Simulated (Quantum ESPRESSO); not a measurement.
# SiC (Moissanite 3C): electronic free energy of the static lattice less the lowest against volume, fitted and tested on a withheld row

System: SiC (Moissanite 3C), 1 Si and 1 C in the cell, space group F-43m. From the study “SiC (Moissanite 3C): from Born charge to LO-TO splitting”.

Method: DFT PBE, scalar-relativistic, plane waves, PseudoDojo norm-conserving pseudopotentials (Quantum ESPRESSO 7.5). Settings shared by all rows: cutoff 90 Ry, 12×12×12 k-mesh, fixed occupations, SCF threshold 1.00e-12 Ry.

Each row is one run; the cell is scaled evenly and the fractional positions agree within 0.0002.

The table, with one value held back (times on 4 MPI ranks of Intel Xeon 6975P-C (Granite Rapids), shared host):

```csv
volume (Å³/atom),electronic free energy of the static lattice less the lowest (meV/atom),time
9.8723,27.66,5.2 s
10.187,6.58,5.1 s
10.502,0.00,5.1 s
10.818,?,5.4 s
11.133,22.66,7.9 s
```

Q: What electronic free energy of the static lattice less the lowest should the row at volume = 10.818 Å³/atom hold? Fit a suitable law to the other rows.

**Law.** Energy against volume follows the Birch–Murnaghan form, which is a polynomial in the Eulerian strain: second order (which fixes B′ at 4), a parabola in t = (V/10.502)^(−2/3) − 1. In symbols, E = c0 + c1 t + c2 t², with electronic free energy of the static lattice less the lowest in meV/atom.

**Fit.** Least squares on 4 rows gives c0 = -1.6618e-4, c1 = 1.0058 and c2 = 15594.4.

```csv
volume (Å³/atom),t,computed,fit,computed − fit
9.8723,0.042083,27.66,27.660,0.000
10.187,0.02051,6.58,6.580,0.000
10.502,0,0.00,0.000,0.000
11.133,-0.038152,22.66,22.660,0.000
```

The slope vanishes at t = -3.22e-5, so the minimum lies at V = 10.502 × (1 + t)^(−3/2) = 10.5 Å³/atom. There B = V d²E/dV² = (4/9)(1 + t)² (d²E/dt²) / V = 211 GPa.

**Prediction.** At volume = 10.818 Å³/atom, t = -0.01957, so the law predicts 5.952 meV/atom. The computed value is 5.93 meV/atom, 0.022 below the prediction. The row lies between fitted rows, so this is an interpolation.

[Host names and launcher messages were left out of these logs when they were recorded.]

[Logs are printed without paths, hosts, clocks, repeated set-up lines and the standing remarks that a program may print on its own settings, such as how far it seeks lower states.]

[Hosts, paths, dates, database ids (printed as entryN), source tags and the programs' standing remarks are cut or masked in the printed files.]
